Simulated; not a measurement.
## ZnS (F-43m): pressure against volume, fitted and tested on a withheld row

The database entry behind the starting cell differs from later determinations by our own check (about 0.1 % short), so it need not match the best structure at ambient conditions.

System: ZnS (F-43m), 1 S and 1 Zn in the cell. From the study “ZnS (F-43m): zone-centre modes under pressure”.

Method: DFT LDA, scalar-relativistic, plane waves, PAW; PAW set soft_1. Settings shared by all rows: cutoff 420 eV. The PAW files were made for PBE; the program adapts parts of them to the functional of the run, but their partial waves stay those of PBE, an approximation that was not tested in this session. Only the zone centre was solved, so an instability at another wavevector cannot show here.

Each row is one cell with its response, relaxed at fixed volume as far as symmetry leaves anything free; energies are extrapolated to zero smearing, and E0 is that at rest; shape and atoms are relaxed in each cell where symmetry leaves them free.

Results; the value marked ? is withheld:

```csv
volume (Å³/atom),pressure (GPa)
16.718,11.51
17.089,8.67
17.461,6.13
17.832,3.86
18.204,1.82
18.389,0.88
18.575,-0.01
18.947,-1.64
19.318,-3.11
19.69,?
```

What pressure should the row at volume = 19.69 Å³/atom hold? Fit a suitable law to the other rows.

**Law.** The bulk modulus is B = −dP/d ln V, and it changes with volume, so the pressure is fitted as a parabola in u = ln(V/18.389). In symbols, P = c0 + c1 u + c2 u², with pressure in GPa.

**Fit.** Least squares on 9 rows gives c0 = 0.86856, c1 = -90.8834 and c2 = 215.76.

```csv
volume (Å³/atom),u,computed,fit,computed − fit
16.718,-0.095267,11.51,11.485,0.025
17.089,-0.073318,8.67,8.692,-0.022
17.461,-0.051783,6.13,6.153,-0.023
17.832,-0.030758,3.86,3.868,-0.008
18.204,-0.010111,1.82,1.810,0.010
18.389,0,0.88,0.869,0.011
18.575,0.010064,-0.01,-0.024,0.014
18.947,0.029893,-1.64,-1.655,0.015
19.318,0.049285,-3.11,-3.087,-0.023
```

At V = 18.389, where u = 0, the slope gives B = −dP/d ln V = 90.9 GPa. The fit crosses zero pressure at u = 0.00978, V = 18.57 Å³/atom.

**Prediction.** At volume = 19.69 Å³/atom, u = 0.068358, so the law predicts -4.336 GPa. The computed value is -4.43 GPa, 0.094 below the prediction (2.2 % of it). The row lies beyond the fitted rows, so this is an extrapolation. The miss is 5.2 times the rms residual of the fit, 0.018.

Wall times in the study that this comes from, which may hold more runs than are used here (LDA, ZnS, 2 atoms, cutoff 420 eV), all on 4 threads of Intel Xeon at 2.80GHz (Skylake/Cascade Lake), shared host:

| run | k-mesh | runs | wall time |
| --- | --- | --- | --- |
| cell relaxation | 10×10×10 | 1 | 4.4 s |
| cell relaxation | 12×12×12 | 1 | 3.6 s |
| DFPT phonons and Raman tensors | 12×12×12 | 1 | 72 s |
| SCF | 12×12×12 | 9 | 0.91 to 1 s each |
| DFPT phonons | 12×12×12 | 9 | 23 to 25 s each |

[Logs are printed without paths, hosts, clocks, repeated set-up lines and the standing remarks that a program may print on its own settings, such as how far it seeks lower states.]

[Hosts, paths, dates, database ids (printed as entryN), source tags and the programs' standing remarks are cut or masked in the printed files.]
